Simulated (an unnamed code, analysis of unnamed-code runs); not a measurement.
# Calculated records

**Moving an added hole between S sites in Gd2SO2 (P-3m1)**

The cell holds 60 atoms: 24 Gd, 12 S and 24 O. Cell: a = 7.676 Å, b = 11.514 Å, c = 13.252 Å, α = 90.0°, β = 90.0°, γ = 120.0°. It derives from Gd2SO2 (space group P-3m1). Nearest the centre at fractional (0.500, 0.500, 0.500): S58 at 1.89 Å, S48 at 1.91 Å, Gd47 at 2.23 Å, Gd11 at 2.26 Å, O20 at 2.69 Å, O44 at 2.71 Å, S28 at 3.30 Å, S18 at 3.33 Å. The cell carries charge +1.

```
method                                        : plane-wave PAW DFT, PBEsol+U; relaxation of all atoms of a supercell at fixed charge in a uniform background; PAW set soft_1 (and 3 further levels or steps)
program                                       : the unnamed code and analysis of the unnamed code runs 0.2.0
settings of one run                           : cutoff 420 eV, 1×1×1 k-mesh, smearing width 0.01 eV, sites (57, 47), host order antiferromagnetic in the unit cell, high spin, PAW set soft 1, cell from the host's, relaxed in a run of its own, Hubbard terms Gd f U_eff 6 eV; S p U_eff 6 eV
cost                                          : 14 runs, 27 min in all on 8 threads of Arm Neoverse V2, shared host (the runs of this entry)
notes                                         : In doubt: warnings of the run leave room for a lower electronic state (unnamed code), so energies may not be the lowest and differences between runs may mislead. The cell carries charge +1 in a uniform background. The run is spin-polarised, with a total moment of 1.00 μB a cell (absolute 171.53). One k-point samples the zone, so gaps and level spacings can miss the band edges. A straight line need not be the lowest path, so the true barrier at this U can be lower, or higher if the ends can still break their symmetry. The magnetic order was assumed and need not be the ground state. [rest of the remark cut]
barrier forward                               : 0.18 eV
barrier backward                              : 0.18 eV
distance of the two sites without the carrier : 3.84 Å
carrier at the midpoint                       : on one site
```

On this line the hole must cross 0.18 eV to hop 3.84 Å; both ends have the same energy within 0.005 eV. At the midpoint the lowest state found keeps the carrier on one site, so the two localised curves cross in a cusp. This suggests weak coupling and a hop slower than the barrier alone implies, though U itself penalises the shared state.

[Logs are printed without paths, hosts, clocks, repeated set-up lines and the standing remarks that a program may print on its own settings, such as how far it seeks lower states.]

[Hosts, paths, dates, database ids (printed as entryN), source tags and the programs' standing remarks are cut or masked in the printed files.]
